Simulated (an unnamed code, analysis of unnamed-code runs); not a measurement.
# SiC (P6_3mc): the host for defect calculations

Before any defect goes in: SiC (P6_3mc) at rest, and how it screens a charge.

Method: plane-wave PAW DFT, PBE; relaxation of the host's cell and atoms, in the first sound run; inputs show where later runs differ, in the unnamed code.

Report form: the programs' logs are mostly left out.

### Step 1. Set-up

It takes space group P6_3mc (No. 186, hexagonal). The conventional cell has a = 3.078 Å, b = 3.078 Å, c = 10.076 Å, α = 90.00°, β = 90.00°, γ = 120.00°. Nearest to Si lie 4 C at 1.88 to 1.89 Å. Si has 4 C at 1.89 Å nearest. Nearest to C lie 4 Si at 1.89 Å. Nearest to C lie 4 Si at 1.88 to 1.89 Å. Farther neighbours are not listed.

### Step 2. Host cell relaxation

Lattice and positions are set free, within the symmetry that the program keeps.

File cell/input.yaml:

```yaml
crystal:
  lattice:
    - [3.0780679, 0.0, 0.0]
    - [-1.539034, 2.665685, 0.0]
    - [0.0, 0.0, 10.0759466]
  atoms:
    - { symbol: Si, position: [0.0, 0.0, 0.4998397] }
    - { symbol: Si, position: [0.33333333, 0.66666667, 0.2499116] }
    - { symbol: Si, position: [0.66666667, 0.33333333, 0.7499116] }
    - { symbol: Si, position: [0.0, 0.0, 0.9998397] }
    - { symbol: C, position: [0.0, 0.0, 0.1873034] }
    - { symbol: C, position: [0.0, 0.0, 0.6873034] }
    - { symbol: C, position: [0.33333333, 0.66666667, 0.4379453] }
    - { symbol: C, position: [0.66666667, 0.33333333, 0.9379453] }
basis:
  ecutwfc: 420
  xc_grid: 2
hamiltonian:
  xc: pbe
kpoints:
  mp_grid: { grid: [10, 10, 3] }
scf:
  occupations: { method: fixed }
  max_iter: 100
relax:
  f_tol: 0.005
  max_steps: 60
  cell: {}
output:
  forces: true
  stress: true
checkpoint:
  write: "../cell.run"
  compress: false
  write_wavefunctions: false
  write_every: 100000
```

The run is started by

```sh
$ dft run input.yaml --threads 12 --pin off --max-ram 56524MiB --backend cuda --events-out ev --progress --plain --runs-dir out --max-vram 78GiB
```

It took 2.8 s on 1 × NVIDIA GB200 with 12 threads of Arm Neoverse V2, shared host; peak memory 1.1 GiB.

Relaxation path:

```csv
step,energy less that of the first step (eV),largest force component (eV/Å),pressure (GPa),volume (Å³)
1,0.0000,0.0027,3.45,82.67
3,-0.0114,0.0007,0.03,83.95
5,-0.0138,0.0003,0.00,83.98
6*,-0.0138,0.0003,0.00,83.98
```

Relaxation steps marked * repeat the geometry before them on a plane-wave basis chosen anew for their cell, so energy and pressure can jump there. The log counts 2 steps on a newly chosen plane-wave basis, not all of them marked here; energy and pressure can jump at such steps.

```csv
"conventional cell, symmetrised",before,after,change
a (Å),3.078,3.094,+0.5 %
b (Å),3.078,3.094,+0.5 %
c (Å),10.076,10.129,+0.5 %
volume (Å³/atom),10.33,10.50,+1.6 %
```

Numbers from this step:

```yaml
pressure: 0.002065 GPa
```

The relaxation ends with a largest force component of 2.6e-4 eV/Å and a pressure of 0.00 GPa.

### Step 3. Dielectric tensors of the host

The response to a uniform electric field gives the electronic dielectric tensor.

This step: plane-wave PAW DFPT, PBE; dielectric tensors, Born charges and zone-centre modes of the host (unnamed code).

File eps/input.yaml:

```yaml
crystal:
  lattice:
    - [3.094137651, 2.9e-08, 0.0]
    - [-1.5470688506, 2.6796017941, 0.0]
    - [0.0, 0.0, 10.1291987102]
  atoms:
    - { symbol: Si, position: [0.0, 0.0, 0.4998485844] }
    - { symbol: Si, position: [0.3333333333, 0.6666666667, 0.249903809] }
    - { symbol: Si, position: [0.6666666667, 0.3333333333, 0.749903809] }
    - { symbol: Si, position: [0.0, 0.0, 0.9998485844] }
    - { symbol: C, position: [0.0, 0.0, 0.1873033778] }
    - { symbol: C, position: [0.0, 0.0, 0.6873033778] }
    - { symbol: C, position: [0.3333333333, 0.6666666667, 0.4379442288] }
    - { symbol: C, position: [0.6666666667, 0.3333333333, 0.9379442288] }
basis:
  ecutwfc: 420
hamiltonian:
  xc: pbe
kpoints:
  mp_grid: { grid: [9, 9, 3] }
scf:
  occupations: { method: fixed }
  max_iter: 100
phonons:
  method: dfpt
  dielectric: true
  rigid_motions: translations
```

The job ended after 9.5 s (1 × NVIDIA GB200 with 12 threads; peak memory 1.9 GiB).

Electronic dielectric tensor:

```
7.02 0.00 0.00
0.00 7.02 0.00
0.00 0.00 7.32
```

Static dielectric tensor:

```
10.34  0.00  0.00
 0.00 10.34  0.00
 0.00  0.00 11.03
```

The principal values of the electronic dielectric tensor are 7.02, 7.02 and 7.32. The principal values of the static dielectric tensor are 10.34, 10.34 and 11.03.

### Step 4. Primitive cell on a dense mesh

A dense mesh gives the host's converged energy, against which the supercell's sampling is tested.

This step: plane-wave PAW DFT, PBE; single point of the host's primitive cell on a dense mesh (unnamed code).

dense/input.yaml, as its differences from eps/input.yaml of step 3:

```diff
@@ -16,2 +16,3 @@
   ecutwfc: 420
+  xc_grid: 2
 hamiltonian:
@@ -19,9 +20,5 @@
 kpoints:
-  mp_grid: { grid: [9, 9, 3] }
+  mp_grid: { grid: [10, 10, 3] }
 scf:
-  occupations: { method: fixed }
-  max_iter: 100
-phonons:
-  method: dfpt
-  dielectric: true
-  rigid_motions: translations
+  occupations: { method: fermi_dirac, width: 0.01 }
+  max_iter: 80
```

Wall time 1.6 s (1 × NVIDIA GB200 with 12 threads); peak memory 1 GiB.

### Step 5. Self-consistent run

This step: plane-wave PAW DFT, PBE; single point of the defect-free supercell, a test of its k-points (unnamed code).

System of this step: SiC (P6_3mc). The cell holds 256 atoms: 128 Si and 128 C. Its edges and angles: a = 12.377 Å, b = 12.377 Å, c = 20.258 Å, α = 90.0°, β = 90.0°, γ = 120.0°.

File pristine.sampling/input.yaml:

```yaml
crystal:
  lattice:
    - [12.3765506039, 1.161e-07, 0.0]
    - [-6.1882754025, 10.7184071762, 0.0]
    - [0.0, 0.0, 20.2583974203]
  atoms:
    - { symbol: Si, position: [0.0, 0.0, 0.2499242922] }
    - { symbol: Si, position: [0.0833333333, 0.1666666667, 0.1249519045] }
    - { symbol: Si, position: [0.1666666667, 0.0833333333, 0.3749519045] }
    - { symbol: Si, position: [0.0, 0.0, 0.4999242922] }
    - { symbol: C, position: [0.0, 0.0, 0.0936516889] }
    - { symbol: C, position: [0.0, 0.0, 0.3436516889] }
    - { symbol: C, position: [0.0833333333, 0.1666666667, 0.2189721144] }
    - { symbol: C, position: [0.1666666667, 0.0833333333, 0.4689721144] }
    - { symbol: Si, position: [0.0, 0.0, 0.7499242922] }
    - { symbol: Si, position: [0.0833333333, 0.1666666667, 0.6249519045] }
    - { symbol: Si, position: [0.1666666667, 0.0833333333, 0.8749519045] }
    - { symbol: Si, position: [0.0, 0.0, 0.9999242922] }
    - { symbol: C, position: [0.0, 0.0, 0.5936516889] }
    - { symbol: C, position: [0.0, 0.0, 0.8436516889] }
    - { symbol: C, position: [0.0833333333, 0.1666666667, 0.7189721144] }
    - { symbol: C, position: [0.1666666667, 0.0833333333, 0.9689721144] }
    - { symbol: Si, position: [0.0, 0.25, 0.2499242922] }
    - { symbol: Si, position: [0.0833333333, 0.4166666667, 0.1249519045] }
    - { symbol: Si, position: [0.1666666667, 0.3333333333, 0.3749519045] }
    - { symbol: Si, position: [0.0, 0.25, 0.4999242922] }
    - { symbol: C, position: [0.0, 0.25, 0.0936516889] }
    - { symbol: C, position: [0.0, 0.25, 0.3436516889] }
    - { symbol: C, position: [0.0833333333, 0.4166666667, 0.2189721144] }
    - { symbol: C, position: [0.1666666667, 0.3333333333, 0.4689721144] }
    - { symbol: Si, position: [0.0, 0.25, 0.7499242922] }
    - { symbol: Si, position: [0.0833333333, 0.4166666667, 0.6249519045] }
    - { symbol: Si, position: [0.1666666667, 0.3333333333, 0.8749519045] }
    - { symbol: Si, position: [0.0, 0.25, 0.9999242922] }
    - { symbol: C, position: [0.0, 0.25, 0.5936516889] }
    - { symbol: C, position: [0.0, 0.25, 0.8436516889] }
[... 220 atom lines left out ...]
    - { symbol: Si, position: [0.9166666667, 0.8333333333, 0.8749519045] }
    - { symbol: Si, position: [0.75, 0.75, 0.9999242922] }
    - { symbol: C, position: [0.75, 0.75, 0.5936516889] }
    - { symbol: C, position: [0.75, 0.75, 0.8436516889] }
    - { symbol: C, position: [0.8333333333, 0.9166666667, 0.7189721144] }
    - { symbol: C, position: [0.9166666667, 0.8333333333, 0.9689721144] }
basis:
  ecutwfc: 420
  xc_grid: 2
hamiltonian:
  xc: pbe
kpoints:
  mp_grid: { grid: [1, 1, 1] }
scf:
  occupations: { method: fermi_dirac, width: 0.01 }
  max_iter: 80
```

It took 2 s on 1 × NVIDIA GB200 with 12 threads; peak memory 1.5 GiB; 4.1 s of CPU time.

This step gave:

```yaml
energy_over_dense_mesh: 0.03204 eV/atom
```

### Step 6. Defect free supercell relaxed from its symmetric sites

This cell, the one that will hold the defects, is built from the relaxed host. Its coarser k-points can move the atoms a little, so it is relaxed from the symmetric sites, as the reference for the test of stability.

This step: plane-wave PAW DFT, PBE; relaxation of the defect-free supercell from its symmetric sites (unnamed code).

pristine.symmetric/input.yaml, as its differences from pristine.sampling/input.yaml of step 5:

```diff
@@ -53 +53,12 @@
   max_iter: 80
+output:
+  forces: true
+relax:
+  f_tol: 0.01
+  max_steps: 60
+  escape_saddle: false
+checkpoint:
+  write: "../pristine.symmetric.run"
+  compress: false
+  write_wavefunctions: false
+  write_every: 100000
```

The job ended after 5.1 s (1 × NVIDIA GB200 with 12 threads; peak memory 1.5 GiB; 11 s of CPU time).

Hardly anything moved in the relaxation; the energy changed by under 0.2 meV an atom.

### Step 7. Defect free supercell relaxed from displaced atoms

This step: plane-wave PAW DFT, PBE; relaxation of the defect-free supercell from random displacements, a test of the host's stability (unnamed code).

pristine.rattled/input.yaml, as its differences from pristine.symmetric/input.yaml of step 6:

```diff
@@ -57,6 +57,6 @@
   f_tol: 0.01
-  max_steps: 60
-  escape_saddle: false
+  max_steps: 120
+  random_displacement: { amplitude: 0.08, seed: 8263 }
 checkpoint:
-  write: "../pristine.symmetric.run"
+  write: "../pristine.rattled.run"
   compress: false
```

The job ended after 7.9 s (1 × NVIDIA GB200 with 12 threads; peak memory 1.5 GiB).

Relaxation path:

```csv
step,energy less that of the first step (eV),largest force component (eV/Å)
1,0.0000,3.6484
3,-18.8891,0.0401
5,-18.8908,0.0015
6,-18.8908,0.0015
```

The relaxation ends 74 meV an atom lower than the displaced start, with a largest force component of 0.0015 eV/Å.

### Step 8. Summary of results

```
primitive cell vectors, lengths                                      : 3.094, 3.094, 10.129 Å
electronic dielectric constant                                       : principal values (7.02, 7.02, 7.32)
static dielectric constant                                           : principal values (10.34, 10.34, 11.03)
gap on the k-mesh of the response run (PBE)                          : 2.33 eV
supercell relaxed in its symmetry less the displaced and relaxed one : 0.000 eV
energy an atom at the zone centre alone less that on the dense mesh  : 0.032 eV
```

Step 7: The energy fell by 18.891 eV from the randomly displaced start; the atoms end within 0.005 Å of the sites as typed, once the mean shift is taken out. The displaced cell ends within 0.01 eV of the symmetric one relaxed in its symmetry, so no lower structure shows in this supercell. The k-mesh can miss the band edges, so this gap is an upper bound at this level. All at zero temperature.

[Logs are printed without paths, hosts, clocks, repeated set-up lines and the standing remarks that a program may print on its own settings, such as how far it seeks lower states.]

[Hosts, paths, dates, database ids (printed as entryN), source tags and the programs' standing remarks are cut or masked in the printed files.]

[Runs of the host that timed out are not shown.]

[For some hosts the program warned that the k-mesh of the response run may be too coarse for force constants and the static dielectric constant; such warnings are not always shown.]
